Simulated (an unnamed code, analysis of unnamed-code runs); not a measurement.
Computed results, one entry a study.

## ΔSCF for NV in C (Fd-3m)

The cell holds 63 atoms: 62 C and 1 N. Its edges and angles: a = 7.143 Å, b = 7.143 Å, c = 7.143 Å, α = 90.0°, β = 90.0°, γ = 90.0°. It derives from C (space group Fd-3m). Nearest the centre at fractional (0.438, 0.438, 0.562): N16 at 0.89 Å, C42 at 1.92 Å, C12 at 1.92 Å, C27 at 1.92 Å, C38 at 2.10 Å, C60 at 2.10 Å, C23 at 2.11 Å, C45 at 2.62 Å. The cell carries charge −1.

| Property | Result |
| --- | --- |
| method | plane-wave PAW DFT, HSE06; Delta-SCF with one electron moved between two levels, relaxation of all atoms (and 4 further levels or steps) |
| program | unnamed code and analysis of the unnamed code runs 0.2.0 |
| settings of one run | cutoff 420 eV, 1×1×1 k-mesh, smearing width 0.01 eV, transition between two localised levels, KS gap 2.8676 eV, participation (12.1676, 6.18192), PAW set soft 2, cell from the host's, relaxed in a run of its own |
| cost | 21 runs, 22 min in all on 4 threads of Arm Neoverse V2, shared host (the runs of this entry) |
| notes | The cell carries charge −1 in a uniform background. The run is spin-polarised, with a total moment of 2.00 μB a cell (absolute 2.35). One k-point samples the zone, so gaps and level spacings can miss the band edges. The program’s warnings: moment headroom below auto and structure snapped to symmetry. The transition’s oscillator strength, for one electron and summed over the 2 partners of the upper level, is 0.24. Dipoles at one k-point of a small cell are rough, and the lifetime can be off by several times. Against the measured 1.945 eV (arxiv:1807.08889), the computed zero-phonon line (HSE06) is 2.232 eV: 0.287 eV too high (15 %). What this leaves open: sampling at the zone centre alone can move energies of charged and open-shell states by tenths of an eV or more in cells of this size; the images are only 7.1 Å apart. |
| zero-phonon energy (HSE06) | 2.23 eV |
| vertical absorption | 2.40 eV |
| vertical emission | 2.08 eV |
| Stokes shift | 0.32 eV |
| ΔQ | 0.47 amu½ Å |
| Huang–Rhys factor on the line (ground state) | 2.0 |
| phonon energy of the effective mode | 76 meV |
| radiative lifetime | 21 ns |
| zero-phonon line (HSE06), computed and measured | 2.232 and 1.945 eV |

NV at charge −1 has its zero-phonon energy at 2.23 eV under HSE06, absorbs at 2.40 eV and emits at 2.08 eV. From the lower to the upper state's minimum the largest moves are 0.05 to 0.06 Å, by 3 C and 1 N atoms, 0.9 to 2.1 Å from the defect's centre.

[Hosts, paths, dates, database ids (printed as entryN), source tags and the programs' standing remarks are cut or masked in the printed files.]
